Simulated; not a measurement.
# Charge state 0 of Be_Si in SiO2 (P3_121), part 2 of 2

How does the lattice of SiO2 (P3_121) respond to Be_Si at charge 0, and which states lie at the filling edge? The model is a cell of 72 host atoms with 1 Si taken out and 1 Be put in.

Plane-wave PAW DFT, r2SCAN; relaxation and single points of a defect supercell.

So far: The structure; Geometry, r2SCAN.

**2. Geometry, r2SCAN (continued)**

Level of this step: plane-wave PAW DFT, r2SCAN; relaxation of all atoms of a defect supercell; PAW set soft_1.

The steps of the relaxation:

```
step  energy less that of the first step (eV)  largest force component (eV/Å)
   1                                   0.0000                          4.1545
   2                                  -1.6797                          2.5519
   3                                  -2.8010                          0.3400
   4                                  -2.9152                          0.1312
   5                                  -2.9300                          0.0550
   6                                  -2.9327                          0.0252
   7                                  -2.9327                          0.0216
   8                                  -2.9327                          0.0252
   9                                  -2.9327                          0.0216
  10                                  -2.9334                          0.0116
```

Relaxation steps 7, 9 were tried and not accepted.

The atoms that moved most (Å, from the sites as typed, ahead of the random displacement, the mean shift of all atoms taken out):

```
atom      dx      dy      dz  length
 O14  -0.023   0.013  -0.050   0.056
  O6   0.041   0.001   0.036   0.054
  O9   0.014  -0.004   0.045   0.047
 Si2   0.033  -0.015   0.028   0.046
 O16  -0.007   0.043   0.000   0.043
Si12  -0.021   0.024  -0.025   0.041
Si38  -0.029  -0.007   0.027   0.040
 O17  -0.005   0.025  -0.030   0.040
```

The largest force component ends at 0.0116 eV/Å, within the tolerance of 0.02 eV/Å. The energy fell by 2.93 eV, counted from the randomly displaced start.

Neighbours of Be10 at the end:

```
atom  distance (Å)
  O4         1.596
 O16         1.596
  O9         1.597
 O14         1.599
Si38         3.021
Si30         3.022
Si12         3.032
 Si2         3.034
```

**3. Single point on the relaxed structure**

Defect states can disperse in a cell of this size, so the energy is taken again at a 2×2×2 shifted mesh, on the relaxed structure. This run also reports how far each state near the gap is spread.

The sampling is now a 2×2×2 shifted mesh.

File q0.point/input.yaml:

```yaml
crystal:
  checkpoint: "../q0.relax.run"
  host: checkpoint
basis:
  ecutwfc: 500
  xc_grid: 2
hamiltonian:
  xc: r2scan
  pseudopotentials: { kind: paw, paw: { folder: soft_1 } }
kpoints:
  mp_grid: { grid: [2, 2, 2], shift: [0.5, 0.5, 0.5] }
scf:
  occupations: { method: fermi_dirac, width: 0.01 }
  max_iter: 100
output:
  forces: true
  eigenvalues: true
  charged_corrections:
    epsilon: [2.49, 2.49, 2.52]
    static_epsilon: [4.64, 4.64, 4.86]
    defect_position: [0.265514, 0.265514, 0.5]
  eigenstates: { localisation: true }
  populations: true
  band_densities: [{ bands: [v1, v1] }, { bands: [c1, c1] }]
  write_density: true
  write_potential: true
  volumetric_format: npy
  elf: true
checkpoint:
  read: "../q0.relax.run"
  write: "../q0.point.run"
  compress: false
  write_wavefunctions: false
  write_every: 100000
```

Run with:

```
> dft run input.yaml --threads 4 --pin off --max-ram 15073MiB --backend cpu --events-out ev --progress --plain --runs-dir out
```

Numbers of over 12 decimals in the logs are rounded to 6 here.

The log of the run:

```text
[...]
crystal.checkpoint: the structure is that of <dir>, a `relax` run, at its step 10: its result, under r2scan at a charge of 0 e; 72 atoms read, 0 with a starting moment; crystal.structure_sha256 for this input is
[...]
Crystal: 72 atoms, lattice volume = 908.797 Å³
Basis set: ecut = 500 eV, 23025 PW (Γ), exchange–correlation on 144×144×160 points (8 copies of the dense FFT grid, shifted against one another)
Bands: 263, of which v1, the nominal top of the filled ones, is band 191 counted from 1 (190 counted from 0)
Symmetry: 1 space group operations
[...]
k-points: 4 of 8 (time reversal used)
[...]
Stability of the state it starts from, as read at its close in the unpolarized treatment: not read negative (Ritz values of 1 − χ₀K, real part plus size of imaginary part, from 1.0 to 1.1, by its mixing steps under no symmetry)
[...]
SCF iter  14: F=-42169.293297 eV  HF=-42169.293297 eV  |F-HF|=6.12e-8  |Δ(HF+E_count)|=   6.89e-9  Δρ=2.44e-6  dr2=7.05e-8  dr2_τ=1.29e-9  ethr=2.62e-11  ⟨swp⟩=13.8  Hψ=7140  notcnv=0
SCF 1 converged in 14 iterations: F = -42169.293297 eV  dr2 = 7.05e-8
[...]
SCF converged after 14 iterations
Free energy (F): -42169.293297 eV
[...]
Internal energy: -42169.281802 eV  (E = F + TS)
E sigma→0 (E₀):  -42169.287549 eV
Entropy (-TS):   -0.011495 eV (-0.160 meV/atom)
Fermi energy:    2.135824 eV
[...]
--- Forces (eV/Å), atoms counted from 1 ---
  atom   1  Si    -0.02415389     0.03001368    -0.00111323
  atom   2  Si    -0.02534806     0.02313651    -0.00876559
  [... 1 atom left out ...]
  atom   4  O      0.01379235    -0.00777661     0.01765760
  [... 4 atoms left out ...]
  atom   9  O     -0.00524378    -0.01228213    -0.02175229
  atom  10  Be    -0.00499460     0.01912292     0.00992138
  [... 1 atom left out ...]
  atom  12  Si    -0.01397088    -0.02351229    -0.01005979
  [... 1 atom left out ...]
  atom  14  O      0.00665406    -0.00376564     0.01986142
  [... 1 atom left out ...]
  atom  16  O     -0.00075797    -0.01518677    -0.02415694
  [... 13 atoms left out ...]
  atom  30  Si     0.00472327     0.00192944    -0.02706575
  [... 1 atom left out ...]
  atom  32  O      0.00198902     0.00504419    -0.00661119
  [... 5 atoms left out ...]
  atom  38  Si     0.04416174     0.01694581     0.05960240
  [... 34 atoms left out ...]
  max |Σ_I F_I| component: 7.22e-4 eV/Å
--- Band table (eV) ---
[...]
[... further k-points left out ...]
--- Löwdin populations: 72 sites ---
  site symbol       q [e]
     0     Si      2.1974
     1     Si      2.2113
  [... 1 atom left out ...]
     3      O      6.8003
  [... 4 atoms left out ...]
     8      O      6.8145
     9     Be      0.3770
  [... 1 atom left out ...]
    11     Si      2.2118
  [... 1 atom left out ...]
    13      O      6.8139
  [... 1 atom left out ...]
    15      O      6.8019
  [... 13 atoms left out ...]
    29     Si      2.2154
  [... 1 atom left out ...]
    31      O      6.7791
  [... 5 atoms left out ...]
    37     Si      2.2152
  [... 34 atoms left out ...]
  spilling = 0.013621 (of n_electrons = 382.000000)
--- Band densities, each state counted as filled ---
  window                                       electrons  max residual (eV)  cut levels
  bands: [v1, v1]                               2.000000             3.6e-9           0
  bands: [c1, c1]                               2.000000             4.4e-8           0
```

Run time: 2.4 min. Hardware: 4 threads of Arm Neoverse V1, shared host; peak memory 5.5 GiB.

In the SCF lines HF is the Harris–Foulkes energy and dr2 the Hartree energy of the density residual, in eV; the loop may stop once dr2 is under the threshold and the program's other checks hold. Hψ counts applications of the Hamiltonian.

Under r2SCAN at a 2×2×2 shifted mesh the largest force component on this structure is 0.06 eV/Å.

From eigenstates.tsv, first k-point; energies on the run's zero. The participation number counts the atoms that a state is spread over, of 72; bands count from 0.

```
spin  band  energy (eV)  occupation  participation  largest share on  share
both   185        1.719        2.00           31.8               O68   0.07
both   186        1.738        2.00           36.2               O63   0.06
both   187        1.750        2.00           39.4               O27   0.05
both   188        1.861        2.00           11.5                O9   0.18
both   189        2.060        2.00            8.2               O14   0.23
both   190        2.100        1.94            8.6                O9   0.20
both   191        2.162        0.13            7.9                O4   0.18
both   192        9.333        0.00           65.0               O61   0.02
both   193       10.017        0.00           54.9               O49   0.03
both   194       10.088        0.00           50.9               O13   0.04
both   195       10.272        0.00           58.9               O67   0.03
```

Löwdin populations of the atoms near the centre, and their excess over far atoms of the same element, which can also hold differences between inequivalent host sites (the log counts sites from 0):

```
atom  distance from the centre (Å)  electrons  excess
Be10                          0.02      0.377       -
  O4                          1.58      6.800   0.010
 O16                          1.59      6.802   0.012
  O9                          1.60      6.814   0.024
 O14                          1.61      6.814   0.024
Si38                          3.02      2.215   0.018
 Si2                          3.02      2.211   0.014
Si12                          3.03      2.212   0.014
```

ELF in the ac plane at fractional y = 0.266, through the centre, with atoms of Si and O and Be within 0.45 Å of it. It is the smooth field of the valence electrons, not physical close to the nuclei.

Values, 13 rows by 16 columns, each cell a mean:
```
0.35 0.34 0.66 0.62 0.26 0.71 0.69 0.77 0.35 0.33 0.66 0.62 0.26 0.71 0.69 0.78
0.24 0.61 0.79 0.77 0.27 0.40 0.70 0.67 0.25 0.60 0.78 0.77 0.27 0.40 0.70 0.66
0.37 0.31 0.35 0.35 0.08 0.04 0.14 0.20 0.36 0.31 0.34 0.35 0.08 0.04 0.14 0.21
0.69 0.51 0.08 0.02 0.05 0.02 0.04 0.36 0.68 0.52 0.09 0.02 0.04 0.02 0.05 0.40
0.35 0.18 0.02 0.10 0.30 0.19 0.02 0.13 0.33 0.18 0.03 0.09 0.26 0.19 0.03 0.15
0.03 0.01 0.04 0.09 0.20 0.15 0.17 0.18 0.04 0.02 0.08 0.15 0.24 0.20 0.18 0.16
0.26 0.12 0.32 0.25 0.04 0.54 0.75 0.72 0.29 0.13 0.36 0.31 0.23 0.57 0.74 0.75
0.35 0.56 0.77 0.78 0.27 0.58 0.73 0.78 0.37 0.53 0.77 0.77 0.30 0.64 0.69 0.78
0.19 0.40 0.63 0.62 0.21 0.14 0.41 0.33 0.19 0.41 0.66 0.63 0.17 0.18 0.42 0.34
0.64 0.46 0.12 0.07 0.02 0.01 0.07 0.35 0.65 0.43 0.11 0.07 0.02 0.01 0.05 0.31
0.59 0.42 0.07 0.04 0.13 0.08 0.03 0.32 0.60 0.40 0.06 0.04 0.15 0.09 0.03 0.28
0.09 0.04 0.04 0.13 0.30 0.23 0.04 0.04 0.10 0.04 0.05 0.13 0.31 0.25 0.04 0.03
0.14 0.03 0.13 0.15 0.20 0.29 0.52 0.52 0.14 0.03 0.13 0.15 0.21 0.29 0.52 0.52
```
Columns run along a (9.8 Å), rows up along c (10.8 Å). Atoms in or near the plane, at fractional coordinates: Si at (0.26, 0.00), Si at (0.00, 0.34), O at (0.43, 0.45), Be at (0.27, 0.50), Si at (0.00, 0.83), O at (0.43, 0.94), Si at (0.76, 0.00), Si at (0.50, 0.34), O at (0.92, 0.44), Si at (0.76, 0.50), Si at (0.50, 0.83), O at (0.93, 0.94).

Electrostatic potential energy in the ac plane at fractional y = 0.266, through the centre, with atoms of Si and O and Be within 0.45 Å of it. With pseudopotentials it is smooth inside the atoms' cores, unlike the true potential.

Values in eV, 13 rows by 16 columns, each cell a mean:
```
  4   5  -3 -19 -22 -17 -30 -19   4   5  -3 -18 -22 -17 -30 -18
-24 -13 -16  -5   5   5  -8 -22 -24 -13 -15  -4   5   5  -8 -22
-25 -13   5   9  10   8   3 -19 -25 -14   5   9   9   8   3 -19
  1   5   9  10  10  10   8   5   1   5   8   9  10   9   8   5
 10  10  10  10   9   9  10  10  10   9   9   8   7   8   9  10
 10  10   8   1  -6   3   9  10  10   9   5 -10 -18  -6   7  10
  8   9   6 -12 -29  -9 -14  -6   8   8   1 -24 -19 -22 -15  -3
-11  -2 -13  -8   1   2 -22 -22 -11  -2 -14 -11  -9  -5 -25 -22
-26 -20  -3   5  10   9   2 -25 -26 -17  -1   6   9   8   2 -23
-13  -2   7  10  10   9   6  -5 -13  -1   7   9  10   9   6  -4
  7   8   9   9   9   9   9   8   7   8   9   9   9   9   9   8
 10   9   7   3   0   4   8  10  10   9   7   3   0   4   8  10
  9   8   2 -22 -21 -17   2   8   9   8   2 -22 -21 -17   2   8
```
Columns run along a (9.8 Å; values clipped at the 3rd and 97th percentile), rows up along c (10.8 Å). Atoms in or near the plane, at fractional coordinates: Si at (0.26, 0.00), Si at (0.00, 0.34), O at (0.43, 0.45), Be at (0.27, 0.50), Si at (0.00, 0.83), O at (0.43, 0.94), Si at (0.76, 0.00), Si at (0.50, 0.34), O at (0.92, 0.44), Si at (0.76, 0.50), Si at (0.50, 0.83), O at (0.93, 0.94).

Valence density in the ac plane at fractional y = 0.266, through the centre, with atoms of Si and O and Be within 0.45 Å of it. It is the smooth field of the valence electrons, not physical close to the nuclei.

Ten steps, logarithmic in the rise over the least value, from '_' (0.0 e/Å³) to '@' (5.5 e/Å³), each cell a mean:
```
==::::--++++==----**%%@@@@##==::::--==++==----**%%@@@@##
==--==**####**====++%%@@@@##++--==**####**====**%%@@@@##
====++##%%%%**==--==**####**====++##%%##**==--==**####**
::--==******==::....--======::--==++****==::....--======
======------::..____..::----======------::..____..::----
++++==::....__________..--==++++==::....__________..--==
++++==::..____________..::==++++==::..____________..::==
----::..____......______..::----::..____........____..::
......____..::::::..______........____..::--::::..____..
________..::------::..______________..::--==--::..______
________..::------::::::::..______..::------------::::..
::____..::::::::::==++****==::......::----::::==++**++==
--::::--======----++##@@@@##==::::--==++==----**%%@@@@**
++--==**####++==--++%%@@@@##++--==**####**====**%%@@@@##
====++**%%##**--::--++####**====++##%%##**==--==**####**
----==++****==::....::======----==++**++==::..::--======
======------::..____..::----======----::::______..::----
++++==--....__________..--==++++==::..____________..::==
++++==::..____________..::==++++==::..____________..::==
----::..____......______..::----::..____......______..::
......____..::::::::..____........____..::::::::..____..
________..::--==--::....____________..::--==----....____
________::------------::::..______..::------------::::..
::..__..::----::::==++++++==::..__..::----::::==++**++==
```
Columns run along a (9.8 Å), rows up along c (10.8 Å). Atoms in or near the plane, at fractional coordinates: Si at (0.26, 0.00), Si at (0.00, 0.34), O at (0.43, 0.45), Be at (0.27, 0.50), Si at (0.00, 0.83), O at (0.43, 0.94), Si at (0.76, 0.00), Si at (0.50, 0.34), O at (0.92, 0.44), Si at (0.76, 0.50), Si at (0.50, 0.83), O at (0.93, 0.94).

From the caveats of place-levels on the r2SCAN run of this state at a 2×2×2 shifted mesh, each cut to its opening words:

- charge 0: its displacements don't fall off away from the defect: farther atoms stand 0.015 Å off the host's places

**4. What came out**

```json
{
 "charge": "0",
 "total moment": "none, the run has no spin polarisation",
 "energy over the lowest state of this charge, uncorrected": "0.59 eV",
 "energy gained in the first finished relaxation of this state as set up": "2.93 eV, from the randomly displaced start",
 "largest displacement from the ideal sites": "0.06 Å",
 "neighbours of Be10": "O 1.60, O 1.60, O 1.60, O 1.60, Si 3.02, Si 3.02, Si 3.03, Si 3.03 Å",
 "move of Be10 off its site": "0.02 Å",
 "states at the filling edge": "filled in part"
}
```

**Reading.** At charge 0 the cell relaxes by 2.93 eV from its start (a figure that depends in part on that start) in its first finished relaxation; after the last one (r2SCAN) atoms stand up to 0.06 Å from the ideal sites. place-levels (r2SCAN) holds charge 0 at 2 μB (lowest) and 0 μB (0.59 eV over the lowest), and puts (+1/0) at 0.07 eV and (0/−1) at 1.32 eV above the valence top, with a gap of 6.60 eV. Another run of this charge, with another spin or start, lies 0.59 eV lower under r2SCAN at a 2×2×2 shifted mesh, so this is not the ground state. The energy fell by 2.933 eV from the randomly displaced start; against the sites as typed, O14 ends farthest off, by 0.06 Å, once the mean shift is taken out. Under r2SCAN at a 2×2×2 shifted mesh, some levels at the filling edge are filled in part, under a smearing of 0.01 eV. What this leaves open: r2SCAN makes the gap too small and tends to spread out bound carriers.

[Logs are printed without paths, hosts, clocks, repeated set-up lines and the standing remarks that a program may print on its own settings, such as how far it seeks lower states.]

[Hosts, paths, dates, database ids (printed as entryN), source tags and the programs' standing remarks are cut or masked in the printed files.]

[A defect's name tells the site on which it was built; relaxed atoms can leave that site.]

[For some hosts the program warned that the k-mesh of the response run may be too coarse for force constants and the static dielectric constant; such warnings are not shown here.]
